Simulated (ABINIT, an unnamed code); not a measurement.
# A GW chain in ABINIT: In2S3 (R-3c)

Wanted: ground state, empty states, screening and self-energy for In2S3 (R-3c).

Method: PBEsol and many-body steps on it, plane waves, in ABINIT 10.8.3.

This is a report of a sequence of runs, with most program output left out.

## Step 1: The starting structure

The structure is trigonal, space group R-3c (No. 167). The conventional cell has a = 6.561 Å, b = 6.561 Å, c = 17.570 Å, α = 90.00°, β = 90.00°, γ = 120.00°. Nearest to In lie 6 S at 2.51 to 2.75 Å. S has 4 In at 2.51 to 2.75 Å nearest. Farther neighbours and most contacts between anions are not listed.

The cell and positions come from the Crystallography Open Database and are kept as given unless a step says otherwise.

## Step 2: Ground state

This step: ABINIT 10.8.3; DFT, PBEsol, plane waves, norm-conserving pseudopotentials.

The ground-state density comes first.

Input file run.abi:

```
acell 3*1.0 Angstrom
rprim 
  3.280500000020 1.893997558088 5.856666666700
  -3.280500000020 1.893997558088 5.856666666700
  0.000000000000 -3.787995116177 5.856666666700
ntypat 2
znucl 49 16
natom 10
typat 1 1 1 1 2 2 2 2 2 2
xred 
  0.355000000000 0.355000000000 0.355000000000
  0.145000000000 0.145000000000 0.145000000000
  0.645000000000 0.645000000000 0.645000000000
  0.855000000000 0.855000000000 0.855000000000
  0.560000000000 0.940000000000 0.250000000000
  0.250000000000 0.560000000000 0.940000000000
  0.940000000000 0.250000000000 0.560000000000
  0.440000000000 0.060000000000 0.750000000000
  0.750000000000 0.440000000000 0.060000000000
  0.060000000000 0.750000000000 0.440000000000
pp_dirpath "pseudos"
pseudos "In.upf, S.upf"
ecut 31
ngkpt 4 4 4
nshiftk 1
shiftk 0 0 0
kptopt 1
chksymbreak 0
nband 53
occopt 1
tolvrs 1e-10
nstep 60
prtwf 0
optforces 0
optstress 0
indata_prefix "in"
outdata_prefix "out"
tmpdata_prefix "tmp"
```

Command:

```
$ OMP_NUM_THREADS=1 mpirun -n 4 abinit run.abi > log
```

Run time: 3.7 min. Hardware: 4 MPI ranks of Arm Neoverse V1, shared host; peak memory 0.83 GiB.

Numbers from this step:

* total energy: -9020.3508 eV
* gap: 0.4699 eV
* k of the valence top: 0.25, 0, 0
* k of the conduction bottom: 0, 0, 0
* least direct gap: 0.6857 eV

The gap is indirect, with the least direct gap 0.22 eV higher.

## Step 3: Bands along the symmetry lines

The cheap functional maps the bands first; the places of the edges decide which points the dearer methods must see.

Edit run.abi of step 2 so:

```diff
@@ -23,14 +23,45 @@
 ecut 31
-ngkpt 4 4 4
-nshiftk 1
-shiftk 0 0 0
-kptopt 1
-chksymbreak 0
-nband 53
-occopt 1
-tolvrs 1e-10
-nstep 60
+iscf -2
+irdden 1
+kptopt 0
+nkpt 31
+kpt 
+  0.00000000 0.00000000 0.00000000
+  0.12500000 0.12500000 0.12500000
+  0.25000000 0.25000000 0.25000000
+  0.37500000 0.37500000 0.37500000
+  0.50000000 0.50000000 0.50000000
+  0.56590297 0.43409703 0.50000000
+  0.63180593 0.36819407 0.50000000
+  0.69770889 0.30229111 0.50000000
+  0.76361186 0.23638814 0.50000000
+  0.50000000 -0.23638814 0.23638814
+  0.50000000 -0.17729111 0.17729111
+  0.50000000 -0.11819407 0.11819407
+  0.50000000 -0.05909703 0.05909703
+  0.50000000 0.00000000 0.00000000
+  0.37500000 0.00000000 0.00000000
+  0.25000000 0.00000000 0.00000000
+  0.12500000 0.00000000 0.00000000
+  0.00000000 0.00000000 0.00000000
+  0.09204852 -0.09204852 0.00000000
+  0.18409703 -0.18409703 0.00000000
+  0.27614555 -0.27614555 0.00000000
+  0.36819407 -0.36819407 0.00000000
+  0.63180593 0.00000000 0.36819407
+  0.59885445 0.00000000 0.40114555
+  0.56590297 0.00000000 0.43409703
+  0.53295148 0.00000000 0.46704852
+  0.50000000 0.00000000 0.50000000
+  0.37500000 0.00000000 0.37500000
+  0.25000000 0.00000000 0.25000000
+  0.12500000 0.00000000 0.12500000
+  0.00000000 0.00000000 0.00000000
+istwfk *1
+nband 51
+nbdbuf 2
+tolwfr 1e-08
+nstep 40
 prtwf 0
-optforces 0
-optstress 0
+prtvol 0
 indata_prefix "in"
```

The job ended after 4 min (4 MPI ranks; peak memory 0.69 GiB).

This step gave:

```yaml
gap: 0.4503 eV
k_of_the_valence_top: 0.1841, -0.1841, 0
k_of_the_conduction_bottom: 0, 0, 0
least_direct_gap: 0.6857 eV
```

The gap is 0.450 eV, −0.020 eV from the run before at this level.

Electronic bands along the path, in eV, zero at the top of the highest filled band:

| point | band 41 | band 42 | band 43 | band 44 | band 45 | band 46 | band 47 | band 48 |
| --- | --- | --- | --- | --- | --- | --- | --- | --- |
| Γ | -0.35 | -0.33 | -0.24 | -0.24 | 0.45 | 2.22 | 3.11 | 4.85 |
| halfway | -0.40 | -0.40 | -0.23 | -0.23 | 1.60 | 2.28 | 2.94 | 4.48 |
| T | -0.33 | -0.33 | -0.33 | -0.33 | 2.02 | 2.02 | 3.49 | 3.49 |
| halfway | -0.83 | -0.83 | -0.46 | -0.46 | 2.33 | 2.33 | 3.66 | 3.66 |
| H2 | -0.60 | -0.60 | -0.37 | -0.37 | 2.41 | 2.41 | 3.07 | 3.07 |
| jump to H0 | -0.60 | -0.60 | -0.37 | -0.37 | 2.41 | 2.41 | 3.07 | 3.07 |
| halfway | -0.57 | -0.57 | -0.26 | -0.26 | 2.23 | 2.23 | 2.96 | 2.96 |
| L | -0.97 | -0.97 | -0.16 | -0.16 | 2.24 | 2.24 | 3.13 | 3.13 |
| halfway | -0.57 | -0.56 | -0.20 | -0.02 | 1.96 | 2.20 | 3.28 | 4.17 |
| Γ | -0.35 | -0.33 | -0.24 | -0.24 | 0.45 | 2.22 | 3.11 | 4.85 |
| halfway | -0.62 | -0.22 | -0.19 | 0.00 | 2.13 | 2.26 | 3.35 | 3.65 |
| S0 | -0.62 | -0.52 | -0.48 | -0.20 | 2.27 | 2.50 | 2.73 | 3.10 |
| jump to S2 | -0.62 | -0.52 | -0.48 | -0.20 | 2.27 | 2.50 | 2.73 | 3.10 |
| halfway | -0.83 | -0.62 | -0.28 | -0.19 | 2.55 | 2.67 | 3.02 | 3.03 |
| F | -0.93 | -0.65 | -0.21 | -0.18 | 2.57 | 2.86 | 2.88 | 3.41 |
| halfway | -0.61 | -0.55 | -0.32 | -0.20 | 2.00 | 2.49 | 3.40 | 4.09 |
| Γ | -0.35 | -0.33 | -0.24 | -0.24 | 0.45 | 2.22 | 3.11 | 4.85 |

## Step 4: Empty states on the mesh, 2×2×2 mesh, 264 bands

The sums over transitions need many empty states on a uniform mesh; this step solves for them.

Input file run.abi:

```
acell 3*1.0 Angstrom
rprim 
  3.280500000020 1.893997558088 5.856666666700
  -3.280500000020 1.893997558088 5.856666666700
  0.000000000000 -3.787995116177 5.856666666700
ntypat 2
znucl 49 16
natom 10
typat 1 1 1 1 2 2 2 2 2 2
xred 
  0.355000000000 0.355000000000 0.355000000000
  0.145000000000 0.145000000000 0.145000000000
  0.645000000000 0.645000000000 0.645000000000
  0.855000000000 0.855000000000 0.855000000000
  0.560000000000 0.940000000000 0.250000000000
  0.250000000000 0.560000000000 0.940000000000
  0.940000000000 0.250000000000 0.560000000000
  0.440000000000 0.060000000000 0.750000000000
  0.750000000000 0.440000000000 0.060000000000
  0.060000000000 0.750000000000 0.440000000000
pp_dirpath "pseudos"
pseudos "In.upf, S.upf"
ecut 31
ngkpt 2 2 2
nshiftk 1
shiftk 0 0 0
kptopt 1
chksymbreak 0
iscf -2
irdden 1
istwfk *1
nband 264
nbdbuf 24
tolwfr 1e-09
nstep 60
prtvol 0
indata_prefix "in"
outdata_prefix "out"
tmpdata_prefix "tmp"
```

The job ended after 4.4 min (4 MPI ranks; peak memory 0.67 GiB; 17 min of CPU time).

Numbers from this step:

| Quantity | Value |
| --- | --- |
| gap | 0.6106 eV |
| k of the valence top | 0.5, 0, 0 |
| k of the conduction bottom | 0, 0, 0 |
| least direct gap | 0.6857 eV |
| k points computed | 4 |
| lowest point of the top converged band, above the valence top | 46.55 eV |

On this mesh the gap is 0.611 eV. The earlier step found 0.470 eV, so this mesh misses an edge.

## Step 5: Screening, 2×2×2 mesh, 240 bands, screening to 119.7 eV

The RPA dielectric matrix is built and inverted for each q.

This step: RPA screening on PBEsol, plane waves, norm-conserving pseudopotentials.

Edit run.abi of step 4 so:

```diff
@@ -28,10 +28,11 @@
 chksymbreak 0
-iscf -2
-irdden 1
 istwfk *1
-nband 264
-nbdbuf 24
-tolwfr 1e-09
-nstep 60
-prtvol 0
+occopt 1
+irdwfk 1
+optdriver 3
+nband 240
+ecuteps 4.4
+inclvkb 2
+awtr 1
+symchi 1
 indata_prefix "in"
```

The job ended after 4.8 min (4 MPI ranks; peak memory 3.7 GiB; 19 min of CPU time).

Numbers from this step:

| Property | Result |
| --- | --- |
| ε∞ with local fields, on this mesh, along the program's q direction | 41.64 |
| the same without local fields | 43.82 |
| plasma frequency | 23.57 eV |
| plane waves in the screening matrix | 665 |

Local fields lower ε∞ by 5 %. On a Γ-centred mesh this coarse the value itself is usually too large, while a short band sum pulls it down.

## Step 6: Self-energy, 2×2×2 mesh, 240 bands, screening to 119.7 eV

The self-energy is evaluated for the states that the input lists, and the levels follow from it, in one-shot runs by the linearised quasiparticle equation.

This step: G0W0 on PBEsol, plane waves, norm-conserving pseudopotentials.

Edit run.abi of step 5 so:

```diff
@@ -31,8 +31,17 @@
 irdwfk 1
-optdriver 3
+optdriver 4
 nband 240
+gwcalctyp 0
+ecutsigx 31
+symsigma 1
+nkptgw 2
+kptgw 
+  0.5000000000 0.0000000000 0.0000000000
+  0.0000000000 0.0000000000 0.0000000000
+bdgw 
+  43 46
+  43 46
 ecuteps 4.4
-inclvkb 2
-awtr 1
-symchi 1
+irdscr 1
+ppmodel 1
 indata_prefix "in"
```

Run time: 59 s. Hardware: 4 MPI ranks; peak memory 2.8 GiB; 3.9 min of CPU time.

Numbers from this step:

```
G0W0 gap on the points computed              : 1.111 eV
starting gap on the mesh                     : 0.6106 eV
k of the valence top                         : 0.5, 0, 0
k of the conduction bottom                   : 0, 0, 0
Z at the valence top                         : 0.769
Z at the conduction bottom                   : 0.797
least direct G0W0 gap on the computed points : 1.245 eV
```

The gap on the mesh goes from 0.61 eV to 1.11 eV, a correction of +0.50 eV. The start differs from the 0.47 eV found before because the two sample other k points.

Limits: finite bands, cutoff and mesh; exchange with frozen shells missing; no spin-orbit coupling; coarse k mesh. v1 is the top filled band, c1 the lowest empty one. Levels before and after the correction, in eV, zero at the valence-band top of each column:

|  | conduction bottom | valence top |
| --- | --- | --- |
| Kohn-Sham | 0.61 | 0.00 |
| G0W0 | 1.11 | 0.00 |

|  | level | energy (eV) |
| --- | --- | --- |
| Kohn-Sham | (0.5 0 0) v2-v1 | 0.000 |
| Kohn-Sham | (0.5 0 0) c1-c2 | 2.398 |
| Kohn-Sham | Γ v2-v1 | -0.075 |
| Kohn-Sham | Γ c1 | 0.611 |
| Kohn-Sham | Γ c2 | 2.385 |
| G0W0 | (0.5 0 0) v2-v1 | 0.000 |
| G0W0 | (0.5 0 0) c1-c2 | 2.865 |
| G0W0 | Γ v2-v1 | -0.134 |
| G0W0 | Γ c1 | 1.111 |
| G0W0 | Γ c2 | 2.795 |

## Step 7: Where the time went

Times are wall times on 4 MPI ranks of Arm Neoverse V1, shared host, good to a factor of about two.

| step | time | share | memory (GiB) |
| --- | --- | --- | --- |
| ground state | 3.7 min | 21 % | 0.83 |
| bands along the symmetry lines | 4 min | 22 % | 0.69 |
| empty states on the mesh | 4.4 min | 24 % | 0.67 |
| screening | 4.8 min | 27 % | 3.7 |
| self-energy | 59 s | 6 % | 2.8 |

## Step 8: Results

```json
{
  "PBEsol gap": "0.45 eV, indirect",
  "G0W0 gap on the mesh": "1.11 eV",
  "G0W0 gap over the zone (rigid shift)": "0.95 eV",
  "GW settings": "2×2×2 mesh, 240 bands, screening to 119.7 eV, Godby-Needs plasmon pole",
  "known limits": "not at the basis limit; exchange with frozen shells missing; mesh may overstate the screening; no spin-orbit coupling; coarse k mesh"
}
```

What this shows: G0W0 moves the gap on the mesh from 0.61 eV to 1.11 eV (+0.50 eV), with Z of 0.77 and 0.80 at the edges. The mesh misses the band edges by 0.16 eV in all; a rigid shift gives 0.95 eV for the zone. Local fields lower the RPA ε∞ on this mesh from 43.82 to 41.64; a Γ-centred mesh this coarse tends to raise both, most where the direct gap is narrow, while a short band sum lowers them. Only 2 of the mesh's irreducible points were corrected, so a valley elsewhere could overtake. Bands and cutoff are finite, so the gap is not at the basis limit. The miss can reach some tenths of an eV and take either sign; the mesh is an error of its own. In the G0W0 run levels were corrected at 2 k points alone, so a gap called «on the mesh» is the least over those, and an edge elsewhere would be missed. A denser mesh or path gives a starting gap of 0.45 eV: the GW mesh misses a band edge, so its gaps are not the fundamental one. The 2×2×2 mesh is coarse for this cell, which bears on the long-range parts of exchange and screening. The norm-conserving file of at least one element keeps a d shell over frozen s and p shells of the same row. Exchange with those shells is missing from the self-energy, an error of 0.3 to 0.9 eV in cases checked, whose sign depends on which edge lies on those atoms. The RPA ε∞ on this mesh reaches over 25; with a narrow direct gap a coarse mesh can overstate it, and the correction is then too small. The many-body steps are scalar-relativistic: spin-orbit coupling is not in them.

[Paths, hosts, dates, memory and timing lines, banners, echoed tables and standing remarks are left out of the program output.]

[Logs are printed without paths, hosts, clocks, repeated set-up lines and the standing remarks that a program may print on its own settings, such as how far it seeks lower states.]

[Runs of the session that timed out or met a known fault of the program may be left out.]

[Hosts, paths, dates, database ids (printed as entryN), source tags and the programs' standing remarks are cut or masked in the printed files.]

[G0W0 gaps are taken among the corrected bands and points alone; a level outside them can change the order at an edge.]

[Where the unnamed code stands beside ABINIT at settings called matched, ABINIT's density can come from a denser mesh and the files from another edition; pairs whose starting gaps differed by over 0.03 eV were left out, so agreement reads better than it is.]
